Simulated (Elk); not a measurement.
# Which kernel shows the exciton? All-electron spectra of AlAs (F-43m), part 2 of 2

Wanted: ε₂ and ε(0) of AlAs (F-43m) at five levels, with cost.

Elk 11.2.3 (patched build); PBE with a scissors shift, linear response and BSE, all-electron APW+lo. Known limits of the many-body steps: not at the basis limit; coarse k mesh; bindings not settled in the k mesh.

So far. Step 8 (Adiabatic LDA kernel): ε(0) = 9.39, tallest peak 36.1 at 5.47 eV. Step 10 (BSE): ε(0) = 10.88, tallest peak 39.5 at 3.91 eV; lowest state 3.262 eV.

### 11. BSE, triplet (no exchange term)

Level of this step: Bethe-Salpeter equation on PBE with a scissors shift, all-electron APW+lo (Elk).

The input, elk.in:

```
tasks
  185
  186
  187

xctype
  20

rgkmax
  8.5

gmaxvr
  18.0

lmaxapw
  10

lmaxo
  8

nxlo
  2

lorbcnd
  .true.

autolinengy
  .true.

tshift
  .false.

ngridk
  4 4 4

vkloff
  0.05 0.15 0.25

nempty
  10

swidth
  0.00551

scissor
  0.04191

gmaxrf
  2.5

wplot
  243 100 0
  0.0 0.4481

optcomp
  1 1
  2 2
  3 3

nvbse
  3

ncbse
  3

hxbse
  .false.

sppath
  './'

avec
  0.0000000000 5.3486808231 5.3486808231
  5.3486808231 0.0000000000 5.3486808231
  5.3486808231 5.3486808231 -0.0000000000

atoms
  2
  'Al.in'
  1
  0.0000000000 0.0000000000 0.0000000000
  'As.in'
  1
  0.2500000000 0.2500000000 0.2500000000
```

The run is started by

```
$ OMP_NUM_THREADS=4 elk > log
```

Numbers of over 12 decimals in the logs are rounded to 6 here.

Log:

```text
┌─────────────────────────────────┐
│ Elk code version 11.2.3 started │
└─────────────────────────────────┘

Info(readinput): the functional depends on the density's gradient
 muffin-tin radial points multiplied by    2.00000
 (not where nrmtscf is given)

┌────────────────────┐
│ Current task : 185 │
└────────────────────┘
Info(checkmt): changed muffin-tin radius of species 1 (Al) from   2.2000 to   2.1914
Info(checkmt): changed muffin-tin radius of species 2 (As) from   2.4000 to   2.3907

Info(writehmlbse): setting up BSE Hamiltonian matrix
Info(hmldbse): 1 of 64 k-points
Info(hmldbse): 2 of 64 k-points
[... further progress lines ...]

Info(writehmlbse): BSE Hamiltonian matrix written to HMLBSE.OUT

┌────────────────────┐
│ Current task : 186 │
└────────────────────┘
Info(writeevbse): diagonalising the BSE Hamiltonian matrix

Info(writeevbse):
 BSE eigenvectors and eigenvalues written to EVBSE.OUT
 BSE eigenvalues written to EIGVAL_BSE.OUT

┌────────────────────┐
│ Current task : 187 │
└────────────────────┘

Info(dielectric_bse):
 dielectric tensor written to EPSILON_BSE_ij.OUT
 for components
  i = 1, j = 1
  i = 2, j = 2
  i = 3, j = 3

┌──────────────────┐
│ Elk code stopped │
└──────────────────┘
```

Wall time 32 s (4 threads of Arm Neoverse V1, shared host); peak memory 0.14 GiB; 2.1 min of CPU time.

The lowest triplet lies at 3.230 eV; without spin-orbit coupling triplets are dark, so no spectrum is read.

### 12. BSE, no direct term

Changes to elk.in since step 11:

```diff
@@ -65,3 +65,3 @@
 
-hxbse
+hdbse
   .false.
```

The run is started by

```
$ OMP_NUM_THREADS=4 elk > log
```

Log:

```text
┌─────────────────────────────────┐
│ Elk code version 11.2.3 started │
└─────────────────────────────────┘

Info(readinput): the functional depends on the density's gradient
 muffin-tin radial points multiplied by    2.00000
 (not where nrmtscf is given)

┌────────────────────┐
│ Current task : 185 │
└────────────────────┘
Info(checkmt): changed muffin-tin radius of species 1 (Al) from   2.2000 to   2.1914
Info(checkmt): changed muffin-tin radius of species 2 (As) from   2.4000 to   2.3907

Info(writehmlbse): setting up BSE Hamiltonian matrix
Info(hmlxbse): 1 of 64 k-points
Info(hmlxbse): 2 of 64 k-points
[... further progress lines ...]

Info(writehmlbse): BSE Hamiltonian matrix written to HMLBSE.OUT

┌────────────────────┐
│ Current task : 186 │
└────────────────────┘
Info(writeevbse): diagonalising the BSE Hamiltonian matrix

Info(writeevbse):
 BSE eigenvectors and eigenvalues written to EVBSE.OUT
 BSE eigenvalues written to EIGVAL_BSE.OUT

┌────────────────────┐
│ Current task : 187 │
└────────────────────┘

Info(dielectric_bse):
 dielectric tensor written to EPSILON_BSE_ij.OUT
 for components
  i = 1, j = 1
  i = 2, j = 2
  i = 3, j = 3

┌──────────────────┐
│ Elk code stopped │
└──────────────────┘
```

The job ended after 12 s (4 threads; peak memory 0.14 GiB; 60 s of CPU time).

ε(0) = 9.05, tallest peak 35.8 at 5.52 eV; lowest state 3.565 eV.

### 13. BSE, fewer transitions

Changes to elk.in since step 12:

```diff
@@ -60,9 +60,6 @@
 nvbse
-  3
+  2
 
 ncbse
-  3
-
-hdbse
-  .false.
+  2
```

The run is started by

```
$ OMP_NUM_THREADS=4 elk > log
```

Log:

```text
┌─────────────────────────────────┐
│ Elk code version 11.2.3 started │
└─────────────────────────────────┘

Info(readinput): the functional depends on the density's gradient
 muffin-tin radial points multiplied by    2.00000
 (not where nrmtscf is given)

┌────────────────────┐
│ Current task : 185 │
└────────────────────┘
Info(checkmt): changed muffin-tin radius of species 1 (Al) from   2.2000 to   2.1914
Info(checkmt): changed muffin-tin radius of species 2 (As) from   2.4000 to   2.3907

Info(writehmlbse): setting up BSE Hamiltonian matrix
Info(hmlxbse): 1 of 64 k-points
Info(hmlxbse): 2 of 64 k-points
[... further progress lines ...]

Info(writehmlbse): BSE Hamiltonian matrix written to HMLBSE.OUT

┌────────────────────┐
│ Current task : 186 │
└────────────────────┘
Info(writeevbse): diagonalising the BSE Hamiltonian matrix

Info(writeevbse):
 BSE eigenvectors and eigenvalues written to EVBSE.OUT
 BSE eigenvalues written to EIGVAL_BSE.OUT

┌────────────────────┐
│ Current task : 187 │
└────────────────────┘

Info(dielectric_bse):
 dielectric tensor written to EPSILON_BSE_ij.OUT
 for components
  i = 1, j = 1
  i = 2, j = 2
  i = 3, j = 3

┌──────────────────┐
│ Elk code stopped │
└──────────────────┘
```

Elapsed: 31 s, on 4 threads; peak memory 0.13 GiB; 2.2 min of CPU time.

ε(0) = 9.97, tallest peak 39.4 at 3.96 eV; lowest state 3.263 eV.

### 14. BSE, beyond Tamm-Dancoff

Changes to elk.in since step 13:

```diff
@@ -60,6 +60,9 @@
 nvbse
-  2
+  3
 
 ncbse
-  2
+  3
+
+bsefull
+  .true.
```

The run is started by

```
$ OMP_NUM_THREADS=4 elk > log
```

Log:

```text
┌─────────────────────────────────┐
│ Elk code version 11.2.3 started │
└─────────────────────────────────┘

Info(readinput): the functional depends on the density's gradient
 muffin-tin radial points multiplied by    2.00000
 (not where nrmtscf is given)

┌────────────────────┐
│ Current task : 185 │
└────────────────────┘
Info(checkmt): changed muffin-tin radius of species 1 (Al) from   2.2000 to   2.1914
Info(checkmt): changed muffin-tin radius of species 2 (As) from   2.4000 to   2.3907

Info(writehmlbse): setting up BSE Hamiltonian matrix
Info(hmlxbse): 1 of 64 k-points
Info(hmlxbse): 2 of 64 k-points
[... further progress lines ...]

Info(writehmlbse): BSE Hamiltonian matrix written to HMLBSE.OUT

┌────────────────────┐
│ Current task : 186 │
└────────────────────┘
Info(writeevbse): diagonalising the BSE Hamiltonian matrix

Info(writeevbse):
 BSE eigenvectors and eigenvalues written to EVBSE.OUT
 BSE eigenvalues written to EIGVAL_BSE.OUT

┌────────────────────┐
│ Current task : 187 │
└────────────────────┘

Info(dielectric_bse):
 dielectric tensor written to EPSILON_BSE_ij.OUT
 for components
  i = 1, j = 1
  i = 2, j = 2
  i = 3, j = 3

┌──────────────────┐
│ Elk code stopped │
└──────────────────┘
```

Wall time 70 s (4 threads); peak memory 0.16 GiB; 4.6 min of CPU time.

ε(0) = 10.90, tallest peak 39.7 at 3.91 eV; lowest state 3.262 eV.

### 15. BSE, a keyword of another program

Changes to elk.in since step 14:

```diff
@@ -65,4 +65,4 @@
 
-bsefull
-  .true.
+nbandso
+  4
```

The run is started by

```
$ OMP_NUM_THREADS=4 elk > log
```

Log:

```text
┌─────────────────────────────────┐
│ Elk code version 11.2.3 started │
└─────────────────────────────────┘

Error(readinput): invalid block name : nbandso
```

It took 0.01 s on 4 threads; peak memory 0.05 GiB.

The run stopped with an error after 0.01 s.

The program's words: Error(readinput): invalid block name : nbandso

The fault put into this input: a keyword that this program doesn't know.

### 16. The spectra together

All on the shifted 4×4×4 mesh, broadened by 0.15 eV. Times are wall times on 4 threads of Arm Neoverse V1, shared host, good to a factor of about two. BSE times leave out the screening step.

```csv
level,ε(0),tallest peak (eV),height,lowest state (eV),binding (eV),time
independent particles,9.95,5.42,41.3,-,-,1.8 s
RPA with local fields,9.21,5.47,34.6,-,-,4.8 s
bootstrap kernel,9.98,4.32,33.6,-,-,4.8 s
adiabatic LDA kernel,9.39,5.47,36.1,-,-,6.5 s
BSE,10.88,3.91,39.5,3.262,0.287,42 s
"BSE, triplet (no exchange term)",-,-,-,3.230,0.319,32 s
"BSE, no direct term",9.05,5.52,35.8,3.565,-0.015,12 s
"BSE, fewer transitions",9.97,3.96,39.4,3.263,0.286,31 s
"BSE, beyond Tamm-Dancoff",10.90,3.91,39.7,3.262,0.288,70 s
```

### 17. Outcome

| Quantity | Value |
| --- | --- |
| PBE gap | 1.44 eV |
| TB09 gap | 2.21 eV (loop not fully converged; the shift rests on it) |
| lowest exciton, BSE | 3.26 eV (not settled in the k mesh) |
| kernel nearest to BSE | bootstrap kernel |

In words: Judged by the weight under ε₂ up to 1 eV above the direct gap, bootstrap kernel comes nearest to BSE (65 % of it); the others hold 48 % (independent particles), 47 % (RPA with local fields) and 47 % (adiabatic LDA kernel). BSE puts the lowest exciton at 3.26 eV, 0.29 eV under the least direct gap on this mesh; one mesh cell's Coulomb term is 0.31 eV, so the binding is not shown settled. Local fields lower ε(0) from 9.95 to 9.21. BSE gives 10.88 from its narrow window of bands, against 9.05 without the direct term. No kernel puts its tallest peak under the direct gap; smaller peaks under it are not judged by this test. The variant «triplet (no exchange term)» moves the lowest state by −0.032 eV. The variant «no direct term» moves the lowest state by +0.303 eV. The variant «fewer transitions» moves the lowest state by +0.002 eV. The variant «beyond Tamm-Dancoff» moves the lowest state by under 1 meV. The mesh is coarse, so peak shapes are jagged and only trends between levels carry over. The shifted mesh breaks the symmetry, so axes that should agree can differ.

[Paths, hosts, dates, memory and timing lines, banners, echoed tables and standing remarks are left out of the program output.]

[Logs are printed without paths, hosts, clocks, repeated set-up lines and the standing remarks that a program may print on its own settings, such as how far it seeks lower states.]

[Runs of the session that timed out or met a known fault of the program may be left out.]

[Hosts, paths, dates, database ids (printed as entryN), source tags and the programs' standing remarks are cut or masked in the printed files.]
